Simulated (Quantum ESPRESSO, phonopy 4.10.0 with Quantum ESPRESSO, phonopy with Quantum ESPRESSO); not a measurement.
# SiC (Moissanite 3C): linear response and finite displacements, part 4 of 4

Aim: phonons of SiC (Moissanite 3C) by perturbation theory and by displaced supercells.

Quantum ESPRESSO 7.5; DFT LDA, scalar-relativistic, plane waves, PseudoDojo norm-conserving pseudopotentials.

So far. Step 12 (Modes along a direction of q (1 0 0)): The field moves one mode, from 798 to 973 cm⁻¹; the others stay. Step 14 (A changed mass): The top of the path falls from 973 to 785 cm⁻¹, a ratio of 0.81; a mode of that atom alone would give 0.71. The relaxed cell has a = 4.326 Å (conventional setting).

### 17. From forces to phonons

Forces over shifts give the constants, and symmetry fills in the rest; only wavevectors that fit the supercell are exact.

This step: DFT LDA, scalar-relativistic, plane waves, PseudoDojo norm-conserving pseudopotentials (phonopy 4.10.0 with Quantum ESPRESSO 7.5).

Contents of phonons.py:

```python
import numpy as np
from ase.io import read
from phonopy import Phonopy
from phonopy.structure.atoms import PhonopyAtoms

cell = PhonopyAtoms(symbols=['Si', 'C'],
                    cell=[[-2.16279333, 0.0, 2.16279333], [0.0, 2.16279333, 2.16279333], [-2.16279333, 2.16279333, 0.0]],
                    scaled_positions=[[0.0, 0.0, 0.0], [0.25, 0.25, 0.25]])
ph = Phonopy(cell, supercell_matrix=np.diag([2, 2, 2]), primitive_matrix=np.eye(3))
ph.generate_displacements(distance=0.03)
n = len(ph.supercells_with_displacements)
print('displaced supercells:', n, 'of', len(ph.supercell), 'atoms')
forces = np.array([read(f'disp-{i + 1:03d}.out', format='espresso-out').get_forces() for i in range(n)])
ph.forces = forces - forces.mean(axis=1, keepdims=True)
ph.produce_force_constants()
ph.symmetrize_force_constants()
ph.run_mesh([2, 2, 2], is_gamma_center=True)
for q, w, f in zip(ph.mesh.qpoints, ph.mesh.weights, ph.mesh.frequencies):
    print('q', np.round(q, 4), 'weight', w, 'THz', np.round(f, 3))
ph.run_mesh([15, 15, 15], is_gamma_center=True)
ph.run_thermal_properties(temperatures=[100, 300, 600, 900], cutoff_frequency=0.05)
for t, F, S, C in zip(*ph.thermal_properties.thermal_properties):
    print(f'T {t:.0f} K  F {F:.3f} kJ/mol  S {S:.3f} J/K/mol  Cv {C:.3f} J/K/mol')
```

Run with:

```console
python phonons.py
```

Output:

```text
displaced supercells: 2 of 16 atoms
q [0. 0. 0.] weight 1 THz [-0.   -0.    0.   23.94 23.94 23.94]
q [-0.5  0.   0. ] weight 4 THz [ 7.806  7.806 18.462 23.185 23.185 25.245]
q [-0.5 -0.5  0. ] weight 3 THz [10.978 10.978 19.033 23.063 23.063 24.909]
T 100 K  F 21.193 kJ/mol  S 1.724 J/K/mol  Cv 4.740 J/K/mol
T 300 K  F 19.420 kJ/mol  S 17.331 J/K/mol  Cv 27.008 J/K/mol
T 600 K  F 10.407 kJ/mol  S 41.642 J/K/mol  Cv 41.636 J/K/mol
T 900 K  F -4.899 kJ/mol  S 59.482 J/K/mol  Cv 45.906 J/K/mol
```

Read from the output:

```yaml
highest_optical_zone_centre_mode_no_lo_to_term: 798.5 cm⁻¹
lowest_optical_zone_centre_mode: 798.5 cm⁻¹
lowest_mode_on_the_q_mesh_acoustic_ones_at_the_zone_centre_apart: 260.4 cm⁻¹
```

No LO-TO term; unit eigenvectors of the mass-weighted matrix. The modes at Γ (shares of kinetic energy by element, %):

```tsv
mode	frequency (cm⁻¹)	symmetry	Si %	C %
1	0.0	T2	70	30
2	0.0	T2	70	30
3	0.0	T2	70	30
4	798.5	T2	30	70
5	798.5	T2	30	70
6	798.5	T2	30	70
```

Frequencies (cm⁻¹) at each irreducible wavevector; negative means imaginary. Frequencies by wavevector:

```tsv
q (fractions)	star	mode 1	mode 2	mode 3	mode 4	mode 5	mode 6
0 0 0	1	0	0	0	798.5	798.5	798.5
-0.5 0 0	4	260.4	260.4	615.8	773.4	773.4	842.1
-0.5 -0.5 0	3	366.2	366.2	634.9	769.3	769.3	830.9
```

Phonopy, LO-TO term from ph.x's tensors. The phonon branches at the labelled points (cm⁻¹):

```tsv
point	branch 1	branch 2	branch 3	branch 4	branch 5	branch 6
Γ	0	0	0	799	799	974
halfway	253	253	408	782	782	922
X	366	366	635	769	769	831
halfway	360	400	618	769	773	825
U	341	466	575	769	776	816
jump to K	341	466	575	769	776	816
halfway	207	311	425	783	790	899
Γ	0	0	0	799	799	974
halfway	182	182	402	787	787	925
L	260	260	616	773	773	842
halfway	311	399	581	773	784	819
W	393	468	551	770	779	808
halfway	379	407	603	770	775	820
X	366	366	635	769	769	831
```

The phonon branches as a text plot (rows in cm⁻¹):

```
    953 |******                   **********
    913 |      **               **          **
    872 |        **            *              ***
    832 |          ************                  *******     ****
    791 |**********    *****************************************
    751 |          *********                              *******
    710 |
    669 |
    629 |           ****                         ***          ***
    588 |          *    **                      *   ***     **
    548 |         *       ***                  *       *****
    507 |        *        ** **               *
    467 |       *        *  ** *             *         *****
    426 |      *        *     * *                           **
    385 |            ***         *          *        **  ********
    345 |     *   *** ******   *           *           **
    304 |       **          **  * *                 ***
    264 |    * *              *  *        *     *****
    223 |   * *                ** **     *   ***
    183 |    *                   *  *       *
    142 |  **                     **    * **
    101 |  *                       ****  *
     61 | *                         *** *
     20 |*                           ***
         Γ           X  U|K            Γ         L        W     X
```

The phonon density of states has structure finer than the step of the table below, so its rows give means over 25 cm⁻¹, whole bins alone (the curve runs from -10 to 1011 cm⁻¹). Peaks (cm⁻¹: height): C 779.9: 0.0615, 818.4: 0.0146; Si 349.6: 0.00875, 561.5: 0.0103, 779.9: 0.0164.

Phonopy on the run's constants, 21x21x21 mesh, Gaussian sigma 7.3 cm-1. Table of phonon density of states by wavenumber; means over each step; values in 1/cm⁻¹/cell:

```tsv
wavenumber (cm⁻¹)	C	Si
25	1.0e-5	2.6e-5
50	3.8e-5	9.0e-5
75	1.2e-4	2.8e-4
100	1.5e-4	3.7e-4
125	2.8e-4	6.9e-4
150	4.4e-4	0.00110
175	5.7e-4	0.00146
200	8.4e-4	0.00223
225	0.00113	0.00312
250	0.00171	0.00496
275	0.00226	0.00693
300	0.00225	0.00745
325	0.00219	0.00793
350	0.00212	0.00854
375	0.00156	0.00677
400	0.00114	0.00477
425	0.00106	0.00459
450	0.00106	0.00468
475	8.6e-4	0.00375
500	5.6e-4	0.00240
525	6.5e-4	0.00383
550	7.4e-4	0.00841
575	5.2e-4	0.00825
600	1.6e-4	0.00390
625	2.7e-5	9.4e-4
650	2.2e-7	3.7e-5
675	0	0
700	0	0
725	0	0
750	0.00319	7.6e-4
775	0.0455	0.0120
800	0.0174	0.00474
825	0.0129	0.00111
850	0.00728	8.1e-4
875	0.00426	8.6e-4
900	0.00304	8.4e-4
925	0.00219	7.3e-4
950	0.00138	5.3e-4
975	3.4e-4	1.4e-4
```

The path and the densities of states were interpolated afterwards from the same force constants, with ph.x's ε∞ and Born charges for the LO-TO term.

### 18. The two compared: QE ph.x and QE displaced cells

Worked out from the results:

- root-mean-square difference: 0.38 cm⁻¹
- largest difference: 0.58 cm⁻¹
- root-mean-square difference on the path: 0.4 cm⁻¹
- largest difference on the path: 0.8 cm⁻¹

The 12 of 15 modes that differ most. Frequencies side by side:

```tsv
q (reciprocal lattice)	mode	QE ph.x (cm⁻¹)	QE displaced cells (cm⁻¹)
0 0 0	4	798.1	798.5
0 0 0	5	798.1	798.5
0 0 0	6	798.1	798.5
0 0 -0.5	1	260.5	260.4
0 0 -0.5	2	260.5	260.4
0 0 -0.5	3	615.6	615.8
0 0 -0.5	4	772.8	773.4
0 0 -0.5	5	772.8	773.4
0 0 -0.5	6	841.8	842.1
0 -0.5 -0.5	4	768.7	769.3
0 -0.5 -0.5	5	768.7	769.3
0 -0.5 -0.5	6	830.5	830.9
```

The two runs side by side. Further quantities:

```tsv
quantity	QE ph.x	QE displaced cells
CPU time (s, shared host)	690	1600
```

The interpolated bands of the two lie on top of each other.

At the solved wavevectors the largest difference (acoustic modes at Γ apart) is 0.07 % of the highest mode.

### 19. Results

```json
{
  "space group after relaxation": "F-43m",
  "volume per atom": "10.1 Å³",
  "gap on the k-mesh": "1.31 eV",
  "highest optical zone-centre mode (no LO-TO term)": "798.1 cm⁻¹",
  "highest mode moved by the LO-TO term": "973.4 cm⁻¹",
  "mean high-frequency dielectric constant": "6.91",
  "largest Born charge in size (third of the trace)": "2.73 e",
  "mean static dielectric constant": "10.3",
  "q mesh": "2×2×2",
  "lowest mode on the q mesh (acoustic ones at the zone centre apart)": "260.5 cm⁻¹",
  "imaginary modes on the q mesh": "none"
}
```

What this shows: QE ph.x and QE displaced cells agree to 0.58 cm⁻¹ (0.07 % of the highest mode compared) on all solved modes but the acoustic ones at Γ, without the LO-TO term. SiC (Moissanite 3C) is dynamically stable on the 2×2×2 mesh; its spectrum reaches 973 cm⁻¹. At the LDA level the optical modes of SiC (Moissanite 3C) at the zone centre (no LO-TO term) lie at 798 cm⁻¹. Along the directions run, the highest mode that the macroscopic field moves lies at 973 cm⁻¹. Lattice motion raises the mean dielectric constant from 6.908 to 10.27. The Lyddane-Sachs-Teller relation holds: (ωLO/ωTO)² is 1.49 and ε₀/ε∞ is 1.49. QE ph.x took 2.3 times less CPU time on a shared host, ground state included. These are harmonic frequencies at zero temperature: anharmonic shifts and linewidths and thermal expansion are left out. The q mesh stands for a supercell only 6.1 Å across, so branches between the solved wavevectors are rough.

Comparison with the measured values:

| quantity | measured | LDA PseudoDojo norm-conserving, Quantum ESPRESSO |
| --- | --- | --- |
| lattice constant a (Å) | 4.357 | 4.326 (-0.7 %) |
| ε∞ (mean of the tensor) | 6.49 | 6.91 (+6.4 %) |
| Raman mode, TO at Gamma (degenerate … (cm⁻¹) | 796 | 798 (+0.3 %) |
| infrared mode, TO at Gamma (cm⁻¹) | 797.5 | 798 (+0.1 %) |

Measured values from arxiv:1210.3244 (2012), arxiv:astro-ph/9903031 (1999), arxiv:cond-mat/0701342 (2007) and arxiv:0803.1210 (2008).

Verdict: The lattice constant a is off by -0.7 %: fair agreement. The ε∞ is off by +6.4 %: good agreement. The Raman mode is off by +0.3 %: good agreement. The infrared mode is off by +0.1 %: good agreement. The grades are ours: good and fair within 0.7 and 1.5 % for the lattice constant a, 7 and 18 % for the ε∞, 3 and 7 % for the Raman mode and 3 and 7 % for the infrared mode. Zero-point motion and thermal expansion (measured at up to 300 K) are not in the computed lattice constants, Raman mode and infrared mode.

Measured cost of this study's runs, whether or not they are used above (LDA, SiC), on shared hosts:

| program | run | atoms | k-mesh | cutoff | q-mesh | supercell | hardware | runs | wall time |
| --- | --- | --- | --- | --- | --- | --- | --- | --- | --- |
| Quantum ESPRESSO's pw.x | SCF | 2 | 8×8×8 | 82 Ry | – | – | 4 MPI ranks of Arm Neoverse V1 | 1 | 2.7 s |
| Quantum ESPRESSO's pw.x | cell relaxation | 2 | 10×10×10 | 98 Ry | – | – | 4 MPI ranks of Arm Neoverse V1 | 1 | 22 s |
| Quantum ESPRESSO's pw.x | SCF | 2 | 10×10×10 | 82 Ry | – | – | 4 MPI ranks of Arm Neoverse V1 | 1 | 5.5 s |
| Quantum ESPRESSO's ph.x | phonons by linear response | 2 | 10×10×10 | 82 Ry | 2×2×2 | – | 4 MPI ranks of Arm Neoverse V1 | 1 | 2.8 min |
| Quantum ESPRESSO's q2r.x | real-space force constants | 2 | 10×10×10 | 82 Ry | 2×2×2 | – | 1 thread of Arm Neoverse V1 | 1 | 0.45 s |
| Quantum ESPRESSO's matdyn.x | phonon dispersion | 2 | 10×10×10 | 82 Ry | 2×2×2 | – | 1 thread of Arm Neoverse V1 | 4 | 0.46 s each |
| Quantum ESPRESSO's matdyn.x | phonon density of states | 2 | 10×10×10 | 82 Ry | 2×2×2 | – | 1 thread of Arm Neoverse V1 | 1 | 13 s |
| Quantum ESPRESSO's dynmat.x | zone-centre modes, IR and Raman | 2 | 10×10×10 | 82 Ry | – | – | 1 thread of Arm Neoverse V1 | 3 | 0.45 s each |
| Quantum ESPRESSO's pw.x | SCF | 16 in the unit cell | 5×5×5 | 82 Ry | – | 2×2×2 | 1 thread of Arm Neoverse V1 | 2 | 13 min each |

Each time is that of one step. Some steps read the files of earlier runs, which need not all be listed here.

[Host names and launcher messages were left out of these logs when they were recorded.]

[Logs are printed without paths, hosts, clocks, repeated set-up lines and the standing remarks that a program may print on its own settings, such as how far it seeks lower states.]

[Hosts, paths, dates, database ids (printed as entryN), source tags and the programs' standing remarks are cut or masked in the printed files.]
